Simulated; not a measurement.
**Charge state −2 of Cs_Al in AlN (P6_3mc)**

Wanted: the geometry of Cs_Al at charge −2 in AlN (P6_3mc), and the states that it brings. We take a cell of 72 host atoms with 1 Al taken out and 1 Cs put in.

Main program and level: unnamed code; plane-wave PAW DFT, r2SCAN; relaxation and single points of a defect supercell at fixed charge in a uniform background.

### Step 1. The structure

The cell holds 72 atoms: 35 Al, 36 N and 1 Cs. Cell: a = 9.320 Å, b = 9.320 Å, c = 9.956 Å, α = 90.0°, β = 90.0°, γ = 120.0°. It derives from AlN (space group P6_3mc). Nearest the centre at fractional (0.444, 0.556, 0.500): Cs34 at 0.00 Å, N11 at 1.89 Å, N43 at 1.89 Å, N35 at 1.89 Å, N40 at 1.90 Å, Al9 at 3.07 Å, Al13 at 3.07 Å, Al41 at 3.07 Å. The cell carries charge −2.

Coordinates:

```xyz
72
Lattice="9.3196 0.0000 0.0000 -4.6598 8.0710 0.0000 0.0000 0.0000 9.9565" Properties=species:S:1:pos:R:3 pbc="T T T"
Al    1.5533    0.8968    2.4852
Al    0.0000    1.7936    4.9743
N     1.5533    0.8968    4.3848
N     0.0000    1.7936    1.8957
Al    1.5533    0.8968    7.4634
Al    0.0000    1.7936    9.9525
N     1.5533    0.8968    9.3631
N     0.0000    1.7936    6.8739
Al    0.0000    3.5871    2.4852
Al   -1.5533    4.4839    4.9743
N     0.0000    3.5871    4.3848
N    -1.5533    4.4839    1.8957
Al    0.0000    3.5871    7.4634
Al   -1.5533    4.4839    9.9525
N     0.0000    3.5871    9.3631
N    -1.5533    4.4839    6.8739
Al   -1.5533    6.2774    2.4852
Al   -3.1065    7.1742    4.9743
N    -1.5533    6.2774    4.3848
N    -3.1065    7.1742    1.8957
Al   -1.5533    6.2774    7.4634
Al   -3.1065    7.1742    9.9525
N    -1.5533    6.2774    9.3631
N    -3.1065    7.1742    6.8739
Al    4.6598    0.8968    2.4852
Al    3.1065    1.7936    4.9743
N     4.6598    0.8968    4.3848
N     3.1065    1.7936    1.8957
Al    4.6598    0.8968    7.4634
Al    3.1065    1.7936    9.9525
N     4.6598    0.8968    9.3631
N     3.1065    1.7936    6.8739
Al    3.1065    3.5871    2.4852
Cs    1.5533    4.4839    4.9743
N     3.1065    3.5871    4.3848
N     1.5533    4.4839    1.8957
Al    3.1065    3.5871    7.4634
Al    1.5533    4.4839    9.9525
N     3.1065    3.5871    9.3631
N     1.5533    4.4839    6.8739
Al    1.5533    6.2774    2.4852
Al    0.0000    7.1742    4.9743
N     1.5533    6.2774    4.3848
N     0.0000    7.1742    1.8957
Al    1.5533    6.2774    7.4634
Al    0.0000    7.1742    9.9525
N     1.5533    6.2774    9.3631
N     0.0000    7.1742    6.8739
Al    7.7663    0.8968    2.4852
Al    6.2130    1.7936    4.9743
N     7.7663    0.8968    4.3848
N     6.2130    1.7936    1.8957
Al    7.7663    0.8968    7.4634
Al    6.2130    1.7936    9.9525
N     7.7663    0.8968    9.3631
N     6.2130    1.7936    6.8739
Al    6.2130    3.5871    2.4852
Al    4.6598    4.4839    4.9743
N     6.2130    3.5871    4.3848
N     4.6598    4.4839    1.8957
Al    6.2130    3.5871    7.4634
Al    4.6598    4.4839    9.9525
N     6.2130    3.5871    9.3631
N     4.6598    4.4839    6.8739
Al    4.6598    6.2774    2.4852
Al    3.1065    7.1742    4.9743
N     4.6598    6.2774    4.3848
N     3.1065    7.1742    1.8957
Al    4.6598    6.2774    7.4634
Al    3.1065    7.1742    9.9525
N     4.6598    6.2774    9.3631
N     3.1065    7.1742    6.8739
```

Screening for the image-charge correction: ε∞ = (4.49, 4.49, 4.72), ε0 = (8.15, 8.15, 9.65), computed on the host (DFPT, PBEsol, on the r2SCAN cell), and a cell off the functional's own equilibrium shifts the ionic part.

The cell's shortest repeat is 9.3 Å.

### Step 2. Geometry, r2SCAN

Each atom starts 0.05 Å or so off its site in a random direction: a symmetric start keeps its symmetry, and would miss off-centre moves and Jahn–Teller distortions. Forces are taken at one point at (¼, ¼, ¼). The cell holds 2 electrons more than the neutral one, with a uniform background that keeps it neutral on the whole.

Contents of qm2.relax/input.yaml:

```yaml
crystal:
  lattice:
    - [3.10652185, 3.0e-08, 0.0]
    - [-1.55326095, 2.69032682, 0.0]
    - [0.0, 0.0, 4.97823886]
  atoms:
    - { symbol: Al, position: [0.66666667, 0.33333333, 0.49920333] }
    - { symbol: Al, position: [0.33333333, 0.66666667, 0.99920333] }
    - { symbol: "N", position: [0.66666667, 0.33333333, 0.88079667] }
    - { symbol: "N", position: [0.33333333, 0.66666667, 0.38079667] }
  supercell: [3, 3, 2]
  defects: [{ substitution: { at: 33, symbol: Cs } }]
total_charge: -2
basis:
  ecutwfc: 500
  xc_grid: 2
hamiltonian:
  xc: r2scan
  pseudopotentials: { kind: paw, paw: { folder: soft_1 } }
kpoints:
  mp_grid: { grid: [1, 1, 1], shift: [0.25, 0.25, 0.25] }
scf:
  occupations: { method: fixed }
  max_iter: 80
output:
  forces: true
  charged_corrections: { epsilon: [4.49, 4.49, 4.72], static_epsilon: [8.15, 8.15, 9.65] }
relax:
  f_tol: 0.02
  max_steps: 80
  random_displacement: { amplitude: 0.05, seed: 8889 }
checkpoint:
  write: "../qm2.relax.run"
  compress: false
  write_wavefunctions: true
  write_every: 100000
```

Launch:

```
> dft run input.yaml --threads 4 --pin off --max-ram 15073MiB --backend cpu --events-out ev --progress --plain --runs-dir out
```

Numbers of over 12 decimals in the logs are rounded to 6 here.

Log:

```text
[... repeated set-up lines and file paths are left out, and long positions are rounded to six places ...]
Engine: dft, aarch64-unknown-linux-gnu
Pseudopotentials: kind: paw
Pseudopotential: Al, paw, valence charge 3, recommended cutoff 500 eV (meta_gga), soft_1/Al.paw
Pseudopotential: N, paw, valence charge 5, recommended cutoff 500 eV (meta_gga), soft_1/N.paw
Pseudopotential: Cs, paw, valence charge 9, recommended cutoff 500 eV (meta_gga), soft_1/Cs.paw
Functional definition: r2SCAN
  parameter k0 = 0.174
  parameter k1 = 0.065
  parameter a1 = 4.9479
  exchange = r2scan_x(k0 = k0, k1 = k1, a1 = a1)
  correlation = r2scan_c
Crystal: 72 atoms, lattice volume = 748.907 Å³
Basis set: ecut = 500 eV, 18913 PW (Γ), exchange–correlation on 144×144×150 points (8 copies of the dense FFT grid, shifted against one another)
Bands: 220, of which v1, the nominal top of the filled ones, is band 148 counted from 1 (147 counted from 0)
Symmetry: 1 space group operations
k-points: 1
Non-local potential: Al, projectors of the file, l = 0: 2, l = 1: 2, l = 2: 1
Non-local potential: N, projectors of the file, l = 0: 2, l = 1: 2, l = 2: 1
Non-local potential: Cs, projectors of the file, l = 0: 3, l = 1: 2, l = 2: 2, l = 3: 2
PAW form: soft (Blöchl's): semilocal exchange-correlation on the pseudo side does not see the compensation charge
PAW frozen core: Al, regenerated for the run's functional (the file was generated under x = pbe(κ = 0.804, μ = 0.219515), c = pbe(β = 0.066725))
PAW frozen core: N, regenerated for the run's functional (the file was generated under x = pbe(κ = 0.804, μ = 0.219515), c = pbe(β = 0.066725))
PAW frozen core: Cs, regenerated for the run's functional (the file was generated under x = pbe(κ = 0.804, μ = 0.219515), c = pbe(β = 0.066725))
PAW one-centre angular grid: Al, 302 points (default); XC on 160 Gauss nodes
PAW one-centre angular grid: N, 302 points (default); XC on 160 Gauss nodes
PAW one-centre angular grid: Cs, 302 points (default); XC on 160 Gauss nodes
Initial density: superposition of atomic densities (chi_scale 0.1, normalization cell, long waves kept (reshape's long-wave potential 0.18 eV rms))
Initial wavefunctions: pseudopotential atomic-orbital guess
Functional: x = r2scan, c = r2scan; τ floored in thin density (d = 2e-4 eV/Å³)
SCF iter   1: F=—  HF=-38562.674173 eV  |F-HF|=—  |Δ(HF+E_count)|=         —  Δρ=1.31e-1  dr2=1.79e2  dr2_τ=1.98e1  ethr=3.10e-3  ⟨swp⟩=5.0  Hψ=755  notcnv=0  defer=68
preconditioner: auto → Resta (q_TF=auto, 2.337 Å⁻¹)  ε∞=3.4  [insulator: Δε(μ)=3.576 eV  Ē_g=15.144 eV  n_scr=162 (ndim 8)  ℏωp=23.3 eV  f_vac=0.000  ε∞_Penn≈3.4]
SCF iter   2: F=—  HF=-38520.789830 eV  |F-HF|=—  |Δ(HF+E_count)|=    4.19e1  Δρ=4.69e-2  dr2=1.28e1  dr2_τ=3.68e0  ethr=3.10e-3  ⟨swp⟩=3.0  Hψ=390  notcnv=0  defer=68
SCF iter   3: F=—  HF=-38523.938406 eV  |F-HF|=—  |Δ(HF+E_count)|=    3.15e0  Δρ=2.37e-2  dr2=2.79e0  dr2_τ=1.65e-1  ethr=3.10e-3  ⟨swp⟩=3.0  Hψ=368  notcnv=0  defer=67
SCF iter   4: F=—  HF=-38524.255820 eV  |F-HF|=—  |Δ(HF+E_count)|=   3.17e-1  Δρ=3.87e-3  dr2=9.79e-2  dr2_τ=2.28e-2  ethr=9.44e-4  ⟨swp⟩=3.0  Hψ=360  notcnv=0  defer=67
SCF iter   5: F=—  HF=-38524.248763 eV  |F-HF|=—  |Δ(HF+E_count)|=   7.06e-3  Δρ=1.43e-3  dr2=1.87e-2  dr2_τ=2.31e-3  ethr=3.31e-5  ⟨swp⟩=3.0  Hψ=304  notcnv=0  defer=70
SCF iter   6: F=—  HF=-38524.246921 eV  |F-HF|=—  |Δ(HF+E_count)|=   1.84e-3  Δρ=4.40e-4  dr2=1.52e-3  dr2_τ=1.42e-4  ethr=6.32e-6  ⟨swp⟩=3.0  Hψ=270  notcnv=0  defer=70
SCF iter   7: F=—  HF=-38524.246701 eV  |F-HF|=—  |Δ(HF+E_count)|=   2.20e-4  Δρ=1.41e-4  dr2=1.31e-4  dr2_τ=1.13e-5  ethr=5.15e-7  ⟨swp⟩=2.0  Hψ=340  notcnv=0  defer=70
SCF iter   8: F=—  HF=-38524.246743 eV  |F-HF|=—  |Δ(HF+E_count)|=   4.24e-5  Δρ=4.73e-5  dr2=1.82e-5  dr2_τ=2.40e-6  ethr=4.44e-8  ⟨swp⟩=2.0  Hψ=279  notcnv=0  defer=70
SCF iter   9: F=-38524.246742 eV  HF=-38524.246742 eV  |F-HF|=1.92e-7  |Δ(HF+E_count)|=   8.79e-7  Δρ=9.64e-6  dr2=6.79e-7  dr2_τ=8.18e-8  ethr=3.38e-9  ⟨swp⟩=4.0  Hψ=570  notcnv=0
SCF 1 converged in 9 iterations: F = -38524.246742 eV  dr2 = 6.79e-7
  greatest PAW one-centre occupation: 0.944 electrons in one spin orbital (limit 2), on the Cs atom at site 33 (counted from 0), in its partial waves of l = 0
relax step   1: F+E_penalty+E_count = -38524.24674229 eV  Δ(F+E_penalty+E_count) = +0.000e0 eV  max|allowed force component| = 1.474e1 eV/Å  Δτ_max = 0.0000 Å  (9 SCF iters, dr2 threshold 1.00e-5 eV, accepted)
[... the SCF cycles and remarks between the steps are left out from here to the last step ...]
relax step   2: F+E_penalty+E_count = -38533.80843227 eV  Δ(F+E_penalty+E_count) = -9.562e0 eV  max|allowed force component| = 8.812e0 eV/Å  Δτ_max = 0.1940 Å  (6 SCF iters, dr2 threshold 1.00e-4 eV, accepted)
relax step   3: F+E_penalty+E_count = -38539.06900633 eV  Δ(F+E_penalty+E_count) = -5.261e0 eV  max|allowed force component| = 4.164e0 eV/Å  Δτ_max = 0.1942 Å  (6 SCF iters, dr2 threshold 1.00e-4 eV, accepted)
relax step   4: F+E_penalty+E_count = -38541.02821901 eV  Δ(F+E_penalty+E_count) = -1.959e0 eV  max|allowed force component| = 1.635e0 eV/Å  Δτ_max = 0.1984 Å  (6 SCF iters, dr2 threshold 1.00e-4 eV, accepted)
relax step   5: F+E_penalty+E_count = -38541.61744844 eV  Δ(F+E_penalty+E_count) = -5.892e-1 eV  max|allowed force component| = 1.613e0 eV/Å  Δτ_max = 0.2000 Å  (6 SCF iters, dr2 threshold 1.00e-4 eV, accepted)
relax step   6: F+E_penalty+E_count = -38541.70293365 eV  Δ(F+E_penalty+E_count) = -8.549e-2 eV  max|allowed force component| = 1.233e0 eV/Å  Δτ_max = 0.1397 Å  (5 SCF iters, dr2 threshold 1.00e-4 eV, accepted)
relax step   7: F+E_penalty+E_count = -38541.75969873 eV  Δ(F+E_penalty+E_count) = -5.677e-2 eV  max|allowed force component| = 1.160e-1 eV/Å  Δτ_max = 0.0513 Å  (4 SCF iters, dr2 threshold 1.00e-4 eV, accepted)
relax step   8: F+E_penalty+E_count = -38541.76067971 eV  Δ(F+E_penalty+E_count) = -9.810e-4 eV  max|allowed force component| = 1.101e-1 eV/Å  Δτ_max = 0.0245 Å  (5 SCF iters, dr2 threshold 8.41e-7 eV, accepted)
relax step   9: F+E_penalty+E_count = -38541.75994090 eV  Δ(F+E_penalty+E_count) = +7.388e-4 eV  max|allowed force component| = 6.573e-2 eV/Å  Δτ_max = 0.0103 Å  (5 SCF iters, dr2 threshold 7.57e-7 eV, rejected (line search))
relax step  10: F+E_penalty+E_count = -38541.76152771 eV  Δ(F+E_penalty+E_count) = -8.480e-4 eV  max|allowed force component| = 4.450e-2 eV/Å  Δτ_max = 0.0050 Å  (6 SCF iters, accepted)
SCF iter   1: F=—  HF=-38541.762368 eV  |F-HF|=—  |Δ(HF+E_count)|=         —  Δρ=2.68e-4  dr2=6.86e-4  dr2_τ=1.91e-3  ethr=2.19e-6  ⟨swp⟩=5.0  Hψ=432  notcnv=0  defer=70
SCF iter   2: F=—  HF=-38541.762470 eV  |F-HF|=—  |Δ(HF+E_count)|=   1.02e-4  Δρ=1.56e-4  dr2=1.82e-4  dr2_τ=4.44e-6  ethr=2.32e-7  ⟨swp⟩=2.0  Hψ=376  notcnv=0  defer=70
SCF iter   3: F=—  HF=-38541.762443 eV  |F-HF|=—  |Δ(HF+E_count)|=   2.64e-5  Δρ=4.30e-5  dr2=1.33e-5  dr2_τ=2.72e-6  ethr=6.15e-8  ⟨swp⟩=2.0  Hψ=301  notcnv=0  defer=67
SCF iter   4: F=—  HF=-38541.761913 eV  |F-HF|=—  |Δ(HF+E_count)|=   5.31e-4  Δρ=1.34e-5  dr2=9.25e-7  dr2_τ=1.10e-7  ethr=4.50e-9  ⟨swp⟩=2.0  Hψ=301  notcnv=0  defer=67
SCF iter   5: F=-38541.761913 eV  HF=-38541.761913 eV  |F-HF|=4.71e-9  |Δ(HF+E_count)|=   5.37e-7  Δρ=3.82e-6  dr2=8.87e-8  dr2_τ=1.35e-8  ethr=3.38e-11  ⟨swp⟩=2.0  Hψ=673  notcnv=0
SCF 11 converged in 5 iterations: F = -38541.761913 eV  dr2 = 8.87e-8
relax step  11: F+E_penalty+E_count = -38541.76191326 eV  Δ(F+E_penalty+E_count) = -3.856e-4 eV  max|allowed force component| = 7.423e-3 eV/Å  Δτ_max = 0.0084 Å  (5 SCF iters, accepted)
NSCF: frozen V_eff on 1 k-points
the band table was solved once a step of the walk had ended and its energy, with any forces and stress, was formed, with the checks that follow a solve (1182 applications of the Hamiltonian). They found nothing against the state; [...]
iter 1 solved again at ethr=3.01e-11 eV; its pass at ethr=3.10e-3 eV (dr2=8.90e-8 eV) is discarded
SCF iter   1: F=—  HF=-38541.761913 eV  |F-HF|=—  |Δ(HF+E_count)|=         —  Δρ=3.82e-6  dr2=8.88e-8  dr2_τ=1.35e-8  ethr=3.01e-11  ⟨swp⟩=1.0  Hψ=610  notcnv=0
SCF iter   2: F=-38541.761913 eV  HF=-38541.761913 eV  |F-HF|=1.71e-8  |Δ(HF+E_count)|=   1.47e-8  Δρ=1.90e-6  dr2=2.11e-8  dr2_τ=2.08e-9  ethr=3.00e-11  ⟨swp⟩=4.0  Hψ=522  notcnv=0
SCF 12 converged in 2 iterations: F = -38541.761913 eV  dr2 = 2.11e-8
NSCF: frozen V_eff on 1 k-points
the band table was solved once a step of the walk had ended and its energy, with any forces and stress, was formed, with the checks that follow a solve (783 applications of the Hamiltonian). They found nothing against the state; [...]
SCF converged after 2 iterations
Free energy (F): -38541.761913 eV
Harris-Foulkes:  -38541.761913 eV  (|F-HF|=1.71e-8)
Internal energy: -38541.761913 eV  (E = F + TS)
E sigma→0 (E₀):  -38541.761913 eV
Fermi energy:    8.993378 eV
--- Per-component energies (eV) ---
  E_band       = 503.860640
  E_kinetic    = 5870.069396
  E_local      = -7609.807631  (includes V_loc(G=0)·N_el)
  E_nonlocal   = 1595.022780
  E_hartree    = 2858.707872
  E_xc         = -3632.676008
  E_vxc        = -4408.155418  (∫ρ·V_xc dr)
  E_paw        = -26397.299827  (= ΣΔE_a)
  E_vpaw       = -894.244280  (= ΣTr[D̂ρ^β])
  E_aug_tail   = 0.000321  (compensation charges beyond the density's cutoff)
  E_vtau       = 233.559803  (kinetic-family band-sum trace: ∫τ·v_τ [+ j·A + Jᵃ·Aᵃ] dr)
  E_ewald      = -11222.660580
  E_core_change = -3.118236  (= ΣΔE_core)
  E_smearing   = -0.000000  (= −TS)
  E_closure    = -0.000000  (closes the sum)
  E_deformation_potential = -35.483176  (in the stress; not in F)
  Σ components = -38541.761913   (vs F -38541.761913, Δ=0.00e0)
--- Forces (eV/Å), atoms counted from 1 ---
  atom   1  Al     0.00174055    -0.00003133    -0.00119287
  atom   2  Al    -0.00592209     0.00003664     0.00010511
  [... 6 atoms left out ...]
  atom   9  Al    -0.00254713     0.00061180     0.00131269
  [... 1 atom left out ...]
  atom  11  N      0.00317655     0.00389137     0.00427140
  [... 1 atom left out ...]
  atom  13  Al     0.00021013     0.00012128     0.00255474
  [... 20 atoms left out ...]
  atom  34  Cs    -0.00162662    -0.00052274    -0.00378526
  atom  35  N      0.00439205    -0.00513948    -0.00103932
  [... 1 atom left out ...]
  atom  37  Al     0.00164499    -0.00106617    -0.00057404
  [... 2 atoms left out ...]
  atom  40  N      0.00323903    -0.00066653     0.00805341
  atom  41  Al    -0.00217964     0.00286079     0.00066898
  [... 1 atom left out ...]
  atom  43  N     -0.00372780    -0.00029700     0.00267927
  [... 1 atom left out ...]
  atom  45  Al     0.00013943     0.00039410     0.00117878
  [... 27 atoms left out ...]
  max |Σ_I F_I| component: 4.51e-2 eV/Å
--- Charged-cell corrections in eV (Makov–Payne, q = -2.000 e, ε = [8.150, 8.150, 9.650]) ---
  F (periodic)     = -38541.761913  (uncorrected; the corrections below are reported, never added to it)
  E_corr1          = +1.051110  (monopole, q²α_M/2ε̄L, of the cell on which ε is isotropic)
  F Makov-Payne    = -38540.710803  (F + E_corr1; no measured alignment; for a localised charge, not one spread in a band: unchecked)
  no potential alignment in this run, which stands beside a crystal: run the host's input off dft write-host-input, and read the two finished runs by dft place-levels (neither reads a slab, a wire or a sheet, whose cell leaves a vacuum)
--- Band table (eV) ---
  k-point 0: bands = ["-12.3243", "-8.5772", "-8.2936", "-8.2307", [... 212 left out ...] "18.3371", "18.4510", "18.5718", "18.6541"]
--- Relaxed structure (11 steps of the walk, 10 accepted, 0 SCFs on fresh bases) ---
  F+E_penalty+E_count = -38541.76191326 eV   max|allowed force component| = 7.423e-3 eV/Å
  atoms:
    - { symbol: Al, position: [0.222864, 0.111201, 0.249571] }
    - { symbol: Al, position: [0.108280, 0.223569, 0.495329] }
    [... 6 atoms left out ...]
    - { symbol: Al, position: [0.218281, 0.442731, 0.238240] }
    [... 1 atom left out ...]
    - { symbol: N, position: [0.169861, 0.418889, 0.414667] }
    [... 1 atom left out ...]
    - { symbol: Al, position: [0.216897, 0.441957, 0.766781] }
    [... 20 atoms left out ...]
    - { symbol: Cs, position: [0.446040, 0.555036, 0.523279] }
    - { symbol: N, position: [0.582794, 0.418227, 0.414628] }
    [... 1 atom left out ...]
    - { symbol: Al, position: [0.559117, 0.441912, 0.766790] }
    [... 2 atoms left out ...]
    - { symbol: N, position: [0.445120, 0.555867, 0.778913] }
    - { symbol: Al, position: [0.558285, 0.782706, 0.238240] }
    [... 1 atom left out ...]
    - { symbol: N, position: [0.582187, 0.831173, 0.414663] }
    [... 1 atom left out ...]
    - { symbol: Al, position: [0.559033, 0.784101, 0.766785] }
    [... 27 atoms left out ...]
```

It took 2.3 min on 4 threads of Arm Neoverse V1, shared host; peak memory 1.7 GiB.

Relaxation path:

| step | energy less that of the first step (eV) | largest force component (eV/Å) |
| --- | --- | --- |
| 1 | 0.0000 | 14.7444 |
| 2 | -9.5617 | 8.8121 |
| 3 | -14.8223 | 4.1635 |
| 4 | -16.7815 | 1.6350 |
| 5 | -17.3707 | 1.6131 |
| 6 | -17.4562 | 1.2327 |
| 7 | -17.5130 | 0.1160 |
| 8 | -17.5139 | 0.1101 |
| 9 | -17.5132 | 0.0657 |
| 10 | -17.5148 | 0.0445 |
| 11 | -17.5152 | 0.0074 |

Relaxation step 9 was tried and not accepted.

The atoms that moved most (Å, from the sites as typed, ahead of the random displacement, the mean shift of all atoms taken out):

| atom | dx | dy | dz | length |
| --- | --- | --- | --- | --- |
| N40 | 0.000 | 0.000 | 0.882 | 0.882 |
| N35 | 0.371 | -0.214 | -0.256 | 0.499 |
| N43 | -0.005 | 0.428 | -0.256 | 0.499 |
| N11 | -0.374 | -0.209 | -0.256 | 0.499 |
| Cs34 | 0.013 | -0.007 | 0.236 | 0.237 |
| N15 | -0.116 | -0.063 | 0.140 | 0.193 |
| N47 | -0.004 | 0.132 | 0.140 | 0.192 |
| N39 | 0.110 | -0.063 | 0.139 | 0.188 |

The largest force component ends at 0.0074 eV/Å, within the tolerance of 0.02 eV/Å. The energy fell by 17.52 eV, counted from the randomly displaced start.

Neighbours of Cs34 at the end:

| atom | distance (Å) |
| --- | --- |
| N35 | 2.459 |
| N43 | 2.477 |
| N11 | 2.478 |
| N40 | 2.545 |
| Al37 | 3.035 |
| Al45 | 3.049 |
| Al13 | 3.049 |
| Al58 | 3.123 |
| Al26 | 3.123 |
| Al66 | 3.131 |
| Al2 | 3.131 |
| Al10 | 3.145 |
| Al42 | 3.145 |

(Part 1 of 2 ends here.)

[Logs are printed without paths, hosts, clocks, repeated set-up lines and the standing remarks that a program may print on its own settings, such as how far it seeks lower states.]

[Hosts, paths, dates, database ids (printed as entryN), source tags and the programs' standing remarks are cut or masked in the printed files.]

[A defect's name tells the site on which it was built; relaxed atoms can leave that site.]

[For some hosts the program warned that the k-mesh of the response run may be too coarse for force constants and the static dielectric constant; such warnings are not shown here.]
